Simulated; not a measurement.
## Charge state 0 of Sb_S in ZnS (F-43m)

One charge state (0) of a substitutional impurity in ZnS (F-43m), run in a cell of 54 host atoms with 1 S taken out and 1 Sb put in.

Program: an electronic-structure code. Level of theory: plane-wave PAW DFT, r2SCAN; relaxation and single points of a defect supercell. Results are calculated unless marked as measured.

## Step 1: The structure

The cell holds 54 atoms: 27 Zn, 26 S and 1 Sb. Its edges and angles: a = 11.435 Å, b = 11.435 Å, c = 11.435 Å, α = 60.0°, β = 60.0°, γ = 60.0°. It derives from ZnS (space group F-43m). Nearest the centre at fractional (0.250, 0.583, 0.583): Sb10 at 0.00 Å, Zn35 at 2.33 Å, Zn17 at 2.33 Å, Zn29 at 2.33 Å, Zn33 at 2.33 Å, S16 at 3.81 Å, S12 at 3.81 Å, S52 at 3.81 Å.

As a file:

```xyz
54
Lattice="0.0000 8.0855 8.0855 8.0855 0.0000 8.0855 8.0855 8.0855 0.0000" Properties=species:S:1:pos:R:3 pbc="T T T"
Zn    0.0000    0.0000    0.0000
S     4.0427    4.0427    4.0427
Zn    2.6952    2.6952    0.0000
S     6.7379    6.7379    4.0427
Zn    5.3903    5.3903    0.0000
S     9.4331    9.4331    4.0427
Zn    2.6952    0.0000    2.6952
S     6.7379    4.0427    6.7379
Zn    5.3903    2.6952    2.6952
Sb    9.4331    6.7379    6.7379
Zn    8.0855    5.3903    2.6952
S    12.1282    9.4331    6.7379
Zn    5.3903    0.0000    5.3903
S     9.4331    4.0427    9.4331
Zn    8.0855    2.6952    5.3903
S    12.1282    6.7379    9.4331
Zn   10.7806    5.3903    5.3903
S    14.8234    9.4331    9.4331
Zn    0.0000    2.6952    2.6952
S     4.0427    6.7379    6.7379
Zn    2.6952    5.3903    2.6952
S     6.7379    9.4331    6.7379
Zn    5.3903    8.0855    2.6952
S     9.4331   12.1282    6.7379
Zn    2.6952    2.6952    5.3903
S     6.7379    6.7379    9.4331
Zn    5.3903    5.3903    5.3903
S     9.4331    9.4331    9.4331
Zn    8.0855    8.0855    5.3903
S    12.1282   12.1282    9.4331
Zn    5.3903    2.6952    8.0855
S     9.4331    6.7379   12.1282
Zn    8.0855    5.3903    8.0855
S    12.1282    9.4331   12.1282
Zn   10.7806    8.0855    8.0855
S    14.8234   12.1282   12.1282
Zn    0.0000    5.3903    5.3903
S     4.0427    9.4331    9.4331
Zn    2.6952    8.0855    5.3903
S     6.7379   12.1282    9.4331
Zn    5.3903   10.7806    5.3903
S     9.4331   14.8234    9.4331
Zn    2.6952    5.3903    8.0855
S     6.7379    9.4331   12.1282
Zn    5.3903    8.0855    8.0855
S     9.4331   12.1282   12.1282
Zn    8.0855   10.7806    8.0855
S    12.1282   14.8234   12.1282
Zn    5.3903    5.3903   10.7806
S     9.4331    9.4331   14.8234
Zn    8.0855    8.0855   10.7806
S    12.1282   12.1282   14.8234
Zn   10.7806   10.7806   10.7806
S    14.8234   14.8234   14.8234
```

Known beforehand: the electronic dielectric constant, 6.09, and the static one, 9.21, computed on the host (DFPT, PBEsol, on the r2SCAN cell), and a cell off the functional's own equilibrium shifts the ionic part.

The cell's shortest repeat is 11.4 Å.

Spin is on, and the cell's moment is fixed at 1 μB.

## Step 2: Relaxing the atoms, r2SCAN

Random displacements of about 0.05 Å break the site symmetry at the start, so that the relaxation can reach a distorted minimum if there is one. Forces are taken at one point at (¼, ¼, ¼). The electron count is odd, so at least one spin is unpaired; this run locks the moment at 1 μB.

Input file q0_M1.relax/input.yaml:

```yaml
crystal:
  lattice:
    - [0.0, 2.69516123, 2.69516123]
    - [2.69516123, 0.0, 2.69516123]
    - [2.69516123, 2.69516123, 0.0]
  atoms:
    - { symbol: Zn, position: [0.0, 0.0, 0.0] }
    - { symbol: S, position: [0.75, 0.75, 0.75] }
  supercell: [3, 3, 3]
  defects: [{ substitution: { at: 9, symbol: Sb } }]
basis:
  ecutwfc: 500
  xc_grid: 2
hamiltonian:
  xc: r2scan
  pseudopotentials: { kind: paw, paw: { folder: soft_1 } }
kpoints:
  mp_grid: { grid: [1, 1, 1], shift: [0.25, 0.25, 0.25] }
magnetization:
  spin_polarized: true
  initial_magnetization: 1
  spin_locking: { lock_magnetization: hard }
scf:
  occupations: { method: fixed }
  max_iter: 60
output:
  forces: true
  charged_corrections: { epsilon: 6.09, static_epsilon: 9.21 }
relax:
  f_tol: 0.02
  max_steps: 80
  random_displacement: { amplitude: 0.05, seed: 7908 }
checkpoint:
  write: "../q0_M1.relax.run"
  compress: false
  write_wavefunctions: true
  write_every: 100000
```

Run with:

```console
$ dft run input.yaml --threads 4 --pin off --max-ram 15073MiB --backend cpu --events-out ev --progress --plain --runs-dir out
```

Numbers of over 12 decimals in the logs are rounded to 6 here.

What it wrote:

```text
[... repeated set-up lines and file paths are left out, and long positions are rounded to six places ...]
Warning: This run holds its total moment fixed (magnetization.spin_locking.lock_magnetization: hard) and mixes its density by anderson or broyden (scf.mixing.algorithm, typed or taken by auto). [...]
Engine: dft, aarch64-unknown-linux-gnu
Pseudopotentials: kind: paw
Pseudopotential: Zn, paw, valence charge 12, recommended cutoff 500 eV (meta_gga), soft_1/Zn.paw
Pseudopotential: S, paw, valence charge 6, recommended cutoff 500 eV (meta_gga), soft_1/S.paw
Pseudopotential: Sb, paw, valence charge 15, recommended cutoff 500 eV (meta_gga), soft_1/Sb.paw
Functional definition: r2SCAN
  parameter k0 = 0.174
  parameter k1 = 0.065
  parameter a1 = 4.9479
  exchange = r2scan_x(k0 = k0, k1 = k1, a1 = a1)
  correlation = r2scan_c
Crystal: 54 atoms, lattice volume = 1057.178 Å³
Basis set: ecut = 500 eV, 26813 PW (Γ), exchange–correlation on 180×180×180 points (8 copies of the dense FFT grid, shifted against one another)
Bands: 302, of which v1, the nominal top of the filled ones, is band 248 counted from 1 (247 counted from 0)
Symmetry: 1 space group operations
k-points: 1
Non-local potential: Zn, projectors of the file, l = 0: 2, l = 1: 2, l = 2: 3, l = 3: 1
Non-local potential: S, projectors of the file, l = 0: 2, l = 1: 2, l = 2: 1
Non-local potential: Sb, projectors of the file, l = 0: 2, l = 1: 2, l = 2: 2, l = 3: 1
PAW form: soft (Blöchl's): semilocal exchange-correlation on the pseudo side does not see the compensation charge
PAW frozen core: Zn, regenerated for the run's functional (the file was generated under x = pbe(κ = 0.804, μ = 0.219515), c = pbe(β = 0.066725))
PAW frozen core: S, regenerated for the run's functional (the file was generated under x = pbe(κ = 0.804, μ = 0.219515), c = pbe(β = 0.066725))
PAW frozen core: Sb, regenerated for the run's functional (the file was generated under x = pbe(κ = 0.804, μ = 0.219515), c = pbe(β = 0.066725))
PAW one-centre angular grid: Zn, 590 points (default); XC on 160 Gauss nodes
PAW one-centre angular grid: S, 302 points (default); XC on 160 Gauss nodes
PAW one-centre angular grid: Sb, 590 points (default); XC on 160 Gauss nodes
Initial density: superposition of atomic densities (chi_scale 0.1, normalization cell, long waves kept (reshape's long-wave potential 0.14 eV rms))
Starting moments: Σ|m| = 1 μB on 54 of 54 sites
Initial wavefunctions: pseudopotential atomic-orbital guess
Functional: x = r2scan, c = r2scan; τ floored in thin density (d = 2e-4 eV/Å³)
SCF iter   1: F=—  HF=-119890.659580 eV  |F-HF|=—  |Δ(HF+E_count)|=         —  Δρ=2.68e-2 (↑2.56e-2 ↓2.68e-2)  dr2=1.85e1  dr2_τ=1.07e-1  dr2_m=2.37e-2  M=1.000 μB ∫|m|=1.033 μB  β_m=1.20  ethr=3.10e-3  ⟨swp⟩=5.0  Hψ=2206  notcnv=0  defer=98
preconditioner: auto → Resta (q_TF=auto, 2.404 Å⁻¹)  ε∞=5.5  [insulator: Δε(μ)=0.014 eV  Ē_g=11.887 eV  n_scr=258 (ndim 8)  ℏωp=25.2 eV  f_vac=0.000  ε∞_Penn≈5.5]
spin=Collinear: Resta preconditioning applied to the charge; magnetization (m = ρ↑ − ρ↓) channel mixes plain (no charge-response kernel on spin).
SCF iter   2: F=—  HF=-119889.186270 eV  |F-HF|=—  |Δ(HF+E_count)|=    1.47e0  Δρ=1.56e-2 (↑1.56e-2 ↓1.53e-2)  dr2=7.55e0  dr2_τ=1.23e-2  dr2_m=3.44e-3  M=1.000 μB ∫|m|=1.180 μB  β_m=1.20  ethr=3.10e-3  ⟨swp⟩=3.0  Hψ=1106  notcnv=0  defer=103  κ⁻¹=1.0e0(r=1)
SCF iter   3: F=—  HF=-119888.926537 eV  |F-HF|=—  |Δ(HF+E_count)|=   2.60e-1  Δρ=5.64e-3 (↑5.60e-3 ↓5.64e-3)  dr2=1.33e0  dr2_τ=3.18e-3  dr2_m=2.48e-3  M=1.000 μB ∫|m|=1.217 μB  β_m=1.20  ethr=1.52e-3  ⟨swp⟩=3.0  Hψ=952  notcnv=0  defer=105  κ⁻¹=3.5e-2(r=2)
SCF iter   4: F=—  HF=-119888.882718 eV  |F-HF|=—  |Δ(HF+E_count)|=   4.38e-2  Δρ=2.22e-3 (↑1.80e-3 ↓2.22e-3)  dr2=1.37e-1  dr2_τ=7.74e-4  dr2_m=2.32e-3  M=1.000 μB ∫|m|=1.168 μB  β_m=1.20  ethr=2.69e-4  ⟨swp⟩=2.5  Hψ=1106  notcnv=0  defer=105  κ⁻¹=9.0e-3(r=3)
SCF iter   5: F=—  HF=-119888.923552 eV  |F-HF|=—  |Δ(HF+E_count)|=   4.08e-2  Δρ=1.48e-3 (↑1.48e-3 ↓1.36e-3)  dr2=6.00e-2  dr2_τ=2.26e-4  dr2_m=1.17e-4  M=1.000 μB ∫|m|=1.161 μB  β_m=1.20  ethr=2.77e-5  ⟨swp⟩=2.0  Hψ=728  notcnv=0  defer=105  κ⁻¹=2.0e-3(r=4)
SCF iter   6: F=—  HF=-119888.930938 eV  |F-HF|=—  |Δ(HF+E_count)|=   7.39e-3  Δρ=5.07e-4 (↑4.14e-4 ↓5.07e-4)  dr2=6.81e-3  dr2_τ=3.38e-5  dr2_m=1.41e-4  M=1.000 μB ∫|m|=1.163 μB  β_m=1.20  ethr=1.21e-5  ⟨swp⟩=3.0  Hψ=947  notcnv=0  defer=105  κ⁻¹=4.8e-4(r=5)
SCF iter   7: F=—  HF=-119888.932035 eV  |F-HF|=—  |Δ(HF+E_count)|=   1.10e-3  Δρ=3.37e-4 (↑2.83e-4 ↓3.37e-4)  dr2=3.93e-3  dr2_τ=1.30e-5  dr2_m=6.34e-5  M=1.000 μB ∫|m|=1.168 μB  β_m=1.20  ethr=1.38e-6  ⟨swp⟩=2.0  Hψ=1038  notcnv=0  defer=105  κ⁻¹=1.1e-4(r=6)
SCF iter   8: F=—  HF=-119888.933028 eV  |F-HF|=—  |Δ(HF+E_count)|=   9.93e-4  Δρ=3.39e-4 (↑2.08e-4 ↓3.39e-4)  dr2=4.62e-3  dr2_τ=8.66e-6  dr2_m=8.86e-5  M=1.000 μB ∫|m|=1.170 μB  β_m=1.20  ethr=7.93e-7  ⟨swp⟩=3.0  Hψ=1004  notcnv=0  defer=105  κ⁻¹=1.2e-5(r=7)
SCF iter   9: F=—  HF=-119888.932531 eV  |F-HF|=—  |Δ(HF+E_count)|=   4.97e-4  Δρ=3.16e-4 (↑2.02e-4 ↓3.16e-4)  dr2=3.64e-3  dr2_τ=9.28e-6  dr2_m=8.76e-5  M=1.000 μB ∫|m|=1.171 μB  β_m=1.20  ethr=7.93e-7  ⟨swp⟩=2.5  Hψ=943  notcnv=0  defer=105  κ⁻¹=2.9e-6(r=8)
SCF iter  10: F=—  HF=-119888.932070 eV  |F-HF|=—  |Δ(HF+E_count)|=   4.61e-4  Δρ=3.93e-4 (↑2.06e-4 ↓3.93e-4)  dr2=4.10e-3  dr2_τ=1.46e-5  dr2_m=2.30e-4  M=1.000 μB ∫|m|=1.176 μB  β_m=1.20  ethr=7.36e-7  ⟨swp⟩=3.0  Hψ=1443  notcnv=0  defer=105  κ⁻¹=4.2e-6(r=8)
SCF iter  11: F=—  HF=-119888.931828 eV  |F-HF|=—  |Δ(HF+E_count)|=   2.42e-4  Δρ=4.18e-4 (↑2.07e-4 ↓4.18e-4)  dr2=4.65e-3  dr2_τ=1.62e-5  dr2_m=2.74e-4  M=1.000 μB ∫|m|=1.176 μB  β_m=1.20  ethr=7.36e-7  ⟨swp⟩=2.5  Hψ=943  notcnv=0  defer=105  κ⁻¹=6.7e-6(r=8)
SCF iter  12: F=—  HF=-119888.933118 eV  |F-HF|=—  |Δ(HF+E_count)|=   1.29e-3  Δρ=1.78e-4 (↑1.38e-4 ↓1.78e-4)  dr2=6.51e-4  dr2_τ=3.78e-6  dr2_m=4.58e-5  M=1.000 μB ∫|m|=1.176 μB  β_m=1.20  ethr=7.36e-7  ⟨swp⟩=4.0  Hψ=1690  notcnv=0  defer=105  κ⁻¹=1.0e-4(r=8)
SCF iter  13: F=—  HF=-119888.932910 eV  |F-HF|=—  |Δ(HF+E_count)|=   2.08e-4  Δρ=2.37e-4 (↑8.73e-5 ↓2.37e-4)  dr2=1.31e-3  dr2_τ=6.14e-6  dr2_m=1.18e-4  M=1.000 μB ∫|m|=1.181 μB  β_m=1.20  ethr=1.32e-7  ⟨swp⟩=3.5  Hψ=1729  notcnv=0  defer=105  κ⁻¹=2.4e-4(r=8)
SCF iter  14: F=—  HF=-119888.932991 eV  |F-HF|=—  |Δ(HF+E_count)|=   8.12e-5  Δρ=2.06e-4 (↑7.88e-5 ↓2.06e-4)  dr2=9.98e-4  dr2_τ=4.72e-6  dr2_m=8.94e-5  M=1.000 μB ∫|m|=1.179 μB  β_m=1.20  ethr=1.32e-7  ⟨swp⟩=2.5  Hψ=993  notcnv=0  defer=105  κ⁻¹=6.5e-4(r=8)
[...]
SCF iter   4: F=—  HF=-119890.240516 eV  |F-HF|=—  |Δ(HF+E_count)|=   4.62e-4  Δρ=1.37e-4 (↑1.37e-4 ↓9.04e-5)  dr2=1.07e-3  dr2_τ=1.34e-6  dr2_m=7.95e-6  M=1.000 μB ∫|m|=1.169 μB  β_m=1.20  ethr=7.02e-7  ⟨swp⟩=3.0  Hψ=1435  notcnv=0  defer=105  κ⁻¹=7.3e-3(r=3)
SCF iter   5: F=—  HF=-119890.240533 eV  |F-HF|=—  |Δ(HF+E_count)|=   1.76e-5  Δρ=5.64e-5 (↑4.05e-5 ↓5.64e-5)  dr2=7.88e-5  dr2_τ=3.73e-7  dr2_m=6.19e-6  M=1.000 μB ∫|m|=1.168 μB  β_m=1.20  ethr=2.16e-7  ⟨swp⟩=3.0  Hψ=1217  notcnv=0  defer=100  κ⁻¹=7.0e-4(r=4)
SCF iter   6: F=—  HF=-119890.241225 eV  |F-HF|=—  |Δ(HF+E_count)|=   6.92e-4  Δρ=3.98e-5 (↑3.03e-5 ↓3.98e-5)  dr2=4.33e-5  dr2_τ=1.55e-7  dr2_m=1.60e-6  M=1.000 μB ∫|m|=1.169 μB  β_m=1.20  ethr=1.59e-8  ⟨swp⟩=3.0  Hψ=1433  notcnv=0  defer=99  κ⁻¹=6.9e-4(r=5)
SCF iter   7: F=—  HF=-119890.241242 eV  |F-HF|=—  |Δ(HF+E_count)|=   1.70e-5  Δρ=1.34e-5 (↑1.34e-5 ↓1.28e-5)  dr2=6.93e-6  dr2_τ=2.09e-8  dr2_m=1.90e-7  M=1.000 μB ∫|m|=1.169 μB  β_m=1.20  ethr=8.75e-9  ⟨swp⟩=3.0  Hψ=1433  notcnv=0  defer=99  κ⁻¹=3.2e-4(r=6)
SCF iter   8: F=—  HF=-119890.241244 eV  |F-HF|=—  |Δ(HF+E_count)|=   2.70e-6  Δρ=6.44e-6 (↑6.44e-6 ↓6.43e-6)  dr2=2.22e-6  dr2_τ=6.56e-9  dr2_m=2.35e-8  M=1.000 μB ∫|m|=1.169 μB  β_m=1.20  ethr=1.40e-9  ⟨swp⟩=3.0  Hψ=1433  notcnv=0  defer=99  κ⁻¹=1.5e-4(r=7)
SCF iter   9: F=—  HF=-119890.241245 eV  |F-HF|=—  |Δ(HF+E_count)|=   3.83e-7  Δρ=4.26e-6 (↑3.26e-6 ↓4.26e-6)  dr2=7.32e-7  dr2_τ=2.52e-9  dr2_m=3.31e-8  M=1.000 μB ∫|m|=1.169 μB  β_m=1.20  ethr=4.48e-10  ⟨swp⟩=3.0  Hψ=1432  notcnv=0  defer=99  κ⁻¹=4.4e-5(r=8)
SCF iter  10: F=—  HF=-119890.241245 eV  |F-HF|=—  |Δ(HF+E_count)|=   2.47e-7  Δρ=2.25e-6 (↑1.83e-6 ↓2.25e-6)  dr2=1.93e-7  dr2_τ=6.90e-10  dr2_m=1.10e-8  M=1.000 μB ∫|m|=1.169 μB  β_m=1.20  ethr=1.48e-10  ⟨swp⟩=3.0  Hψ=1218  notcnv=0  defer=99  κ⁻¹=2.2e-5(r=8)
SCF iter  11: F=—  HF=-119890.241245 eV  |F-HF|=—  |Δ(HF+E_count)|=   9.30e-8  Δρ=9.33e-7 (↑8.09e-7 ↓9.33e-7)  dr2=2.90e-8  dr2_τ=1.04e-10  dr2_m=1.26e-9  M=1.000 μB ∫|m|=1.169 μB  β_m=1.20  ethr=2.02e-11  ⟨swp⟩=5.0  Hψ=2509  notcnv=0  κ⁻¹=5.5e-6(r=8)
SCF iter  12: F=-119890.241245 eV  HF=-119890.241245 eV  |F-HF|=3.43e-9  |Δ(HF+E_count)|=   1.27e-8  Δρ=5.37e-7 (↑5.37e-7 ↓5.29e-7)  dr2=1.16e-8  dr2_τ=3.14e-11  dr2_m=7.43e-11  M=1.000 μB ∫|m|=1.169 μB  ethr=5.85e-12  ⟨swp⟩=4.0  Hψ=2035  notcnv=0
SCF 10 converged in 12 iterations: F = -119890.241245 eV  dr2 = 1.16e-8
relax step  10: F+E_penalty+E_count = -119890.24124517 eV  Δ(F+E_penalty+E_count) = -3.718e-4 eV  max|allowed force component| = 1.803e-2 eV/Å  Δτ_max = 0.0213 Å  (12 SCF iters, accepted)
NSCF: frozen V_eff on 1 k-points
the band table was solved once a step of the walk had ended and its energy, with any forces and stress, was formed, with the checks that follow a solve (2655 applications of the Hamiltonian). They found nothing against the state; [...]
iter 1 solved again at ethr=2.34e-12 eV; its pass at ethr=3.10e-3 eV (dr2=1.16e-8 eV) is discarded
SCF iter   1: F=—  HF=-119890.241245 eV  |F-HF|=—  |Δ(HF+E_count)|=         —  Δρ=5.37e-7 (↑5.37e-7 ↓5.28e-7)  dr2=1.16e-8  dr2_τ=3.14e-11  dr2_m=7.43e-11  M=1.000 μB ∫|m|=1.169 μB  β_m=1.20  ethr=2.34e-12  ⟨swp⟩=2.0  Hψ=2147  notcnv=0
SCF iter   2: F=-119890.241245 eV  HF=-119890.241245 eV  |F-HF|=1.69e-9  |Δ(HF+E_count)|=   2.43e-9  Δρ=4.09e-7 (↑4.03e-7 ↓4.09e-7)  dr2=7.81e-9  dr2_τ=1.79e-11  dr2_m=2.02e-11  M=1.000 μB ∫|m|=1.169 μB  ethr=2.33e-12  ⟨swp⟩=3.0  Hψ=1540  notcnv=0
SCF 11 converged in 2 iterations: F = -119890.241245 eV  dr2 = 7.81e-9
NSCF: frozen V_eff on 1 k-points
the band table was solved once a step of the walk had ended and its energy, with any forces and stress, was formed, with the checks that follow a solve (1853 applications of the Hamiltonian). They found nothing against the state; [...]
SCF converged after 2 iterations
Stability not checked: this state was not tested for a lower state beside it, because the mixer in use, unlike msr1, does not test its closes by its own steps (another_mixer; see scf.mixing.algorithm and scf.lower_state_search)
Magnetization: 1.0000 μB (248.0000 up, 247.0000 down)
Absolute magnetization: 1.1744 μB (∫|ρ↑−ρ↓|, with the PAW one-centre terms)
Spin contamination: 0.0051 ħ² per cell (⟨S²⟩ above its minimum at these occupations)
Per-site moments (μB) at R_I (Å): [(-2.1805085457675233e-5, 0.958670), (0.00135613, 0.958776), (-6.107905254314569e-5, 0.957288), [... 51 left out ...]
Free energy (F): -119890.241245 eV
Harris-Foulkes:  -119890.241245 eV  (|F-HF|=1.69e-9)
Internal energy: -119890.241245 eV  (E = F + TS)
E sigma→0 (E₀):  -119890.241245 eV
Fermi energy:    6.589126 (↑ 6.490645, ↓ 6.589126) eV
--- Per-component energies (eV) ---
  E_band       = -158.951506
  E_kinetic    = 6878.414506
  E_local      = -62760.868856  (includes V_loc(G=0)·N_el)
  E_nonlocal   = 23595.401341
  E_hartree    = 24082.521536
  E_xc         = -4168.585833
  E_vxc        = -3806.372094  (∫ρ·V_xc dr)
  E_paw        = -72352.173553  (= ΣΔE_a)
  E_vpaw       = -12416.258891  (= ΣTr[D̂ρ^β])
  E_aug_tail   = 0.001925  (compensation charges beyond the density's cutoff)
  E_vtau       = 185.687637  (kinetic-family band-sum trace: ∫τ·v_τ [+ j·A + Jᵃ·Aᵃ] dr)
  E_ewald      = -35157.673778
  E_core_change = -7.278533  (= ΣΔE_core)
  E_smearing   = -0.000000  (= −TS)
  E_closure    = -0.000000  (closes the sum)
  Σ components = -119890.241245   (vs F -119890.241245, Δ=0.00e0)
--- Forces (eV/Å), atoms counted from 1 ---
  atom   1  Zn     0.00131114    -0.00128101    -0.00248298
  atom   2  S      0.00281033     0.00395276    -0.00376481
  [... 7 atoms left out ...]
  atom  10  Sb     0.00650262     0.00682828    -0.01046627
  [... 1 atom left out ...]
  atom  12  S     -0.00209168    -0.00636157    -0.00295482
  [... 3 atoms left out ...]
  atom  16  S      0.00000650    -0.00228067    -0.00145703
  atom  17  Zn     0.00620399     0.00311515    -0.01803958
  [... 10 atoms left out ...]
  atom  28  S      0.00215886     0.00349332     0.00027842
  atom  29  Zn     0.01051418    -0.00439642    -0.00382533
  [... 3 atoms left out ...]
  atom  33  Zn     0.00663899    -0.00567616     0.01605710
  [... 1 atom left out ...]
  atom  35  Zn     0.00017568     0.00060222     0.00942892
  [... 12 atoms left out ...]
  atom  48  S     -0.00221228    -0.00274394     0.00606474
  [... 3 atoms left out ...]
  atom  52  S     -0.00595453     0.00154424     0.00582789
  [... 2 atoms left out ...]
  max |Σ_I F_I| component: 8.68e-4 eV/Å
--- Band table (eV) ---
  k-point 0 ↑: bands = ["-21.7729", "-21.7016", "-21.6872", "-21.5160", [... 294 left out ...] "13.0061", "13.0706", "13.0852", "13.1218"]
  k-point 0 ↓: bands = ["-21.6670", "-21.6180", "-21.6051", "-21.5038", [... 294 left out ...] "13.0225", "13.0792", "13.0914", "13.1395"]
--- Relaxed structure (10 steps of the walk, 7 accepted, 0 SCFs on fresh bases) ---
  F+E_penalty+E_count = -119890.24124517 eV   max|allowed force component| = 1.803e-2 eV/Å
  atoms:
    - { symbol: Zn, position: [-0.000551, -0.000231, 0.000468] }
    - { symbol: S, position: [0.250745, 0.248126, 0.249087] }
    [... 7 atoms left out ...]
    - { symbol: Sb, position: [0.248301, 0.587851, 0.582455] }
    [... 1 atom left out ...]
    - { symbol: S, position: [0.249563, 0.584091, 0.921790] }
    [... 3 atoms left out ...]
    - { symbol: S, position: [0.249527, 0.921805, 0.583664] }
    - { symbol: Zn, position: [-0.018405, 0.665975, 0.678126] }
    [... 10 atoms left out ...]
    - { symbol: S, position: [0.587769, 0.584311, 0.583794] }
    - { symbol: Zn, position: [0.342475, 0.306634, 0.670155] }
    [... 3 atoms left out ...]
    - { symbol: Zn, position: [0.347571, 0.661284, 0.313598] }
    [... 1 atom left out ...]
    - { symbol: Zn, position: [0.338768, 0.672583, 0.673040] }
    [... 12 atoms left out ...]
    - { symbol: S, position: [0.911040, 0.582254, 0.925459] }
    [... 3 atoms left out ...]
    - { symbol: S, position: [0.913741, 0.917981, 0.585208] }
    [... 2 atoms left out ...]
```

It took 13 min on 4 threads of Arm Neoverse V2, shared host; peak memory 5 GiB.

Step by step:

```tsv
step	energy less that of the first step (eV)	largest force component (eV/Å)
1	0.0000	1.4916
2	-1.1100	0.4000
3	-1.0638	1.6473
4	-1.2980	0.1265
5	-1.2899	0.3290
6	-1.3059	0.0458
7	-1.3038	0.1479
8	-1.3070	0.0160
9	-1.3071	0.0155
10	-1.3075	0.0180
```

Relaxation steps 3, 5, 7 were tried and not accepted.

The atoms that moved most (Å, from the sites as typed, ahead of the random displacement, the mean shift of all atoms taken out):

```tsv
atom	dx	dy	dz	length
Zn29	-0.186	0.098	-0.140	0.253
Zn33	-0.202	-0.048	0.073	0.220
Zn17	0.088	-0.060	-0.153	0.186
Zn35	0.101	0.092	0.094	0.165
S26	-0.058	0.037	0.062	0.092
S48	0.064	0.022	-0.052	0.085
S8	-0.049	-0.043	-0.012	0.067
S4	-0.033	-0.045	-0.031	0.064
```

The largest force component ends at 0.0180 eV/Å, within the tolerance of 0.02 eV/Å. The energy fell by 1.31 eV, counted from the randomly displaced start.

Neighbours of Sb10 at the end:

```tsv
atom	distance (Å)
Zn35	2.482
Zn17	2.492
Zn33	2.515
Zn29	2.626
S14	3.769
S52	3.800
S16	3.833
S6	3.842
S12	3.866
S28	3.869
S46	3.872
S22	3.875
S8	3.882
S48	3.890
S4	3.896
S26	3.901
```

(Continued in part 2 of 2.)

[Logs are printed without paths, hosts, clocks, repeated set-up lines and the standing remarks that a program may print on its own settings, such as how far it seeks lower states.]

[Hosts, paths, dates, database ids (printed as entryN), source tags and the programs' standing remarks are cut or masked in the printed files.]

[A defect's name tells the site on which it was built; relaxed atoms can leave that site.]

[For some hosts the program warned that the k-mesh of the response run may be too coarse for force constants and the static dielectric constant; such warnings are not shown here.]
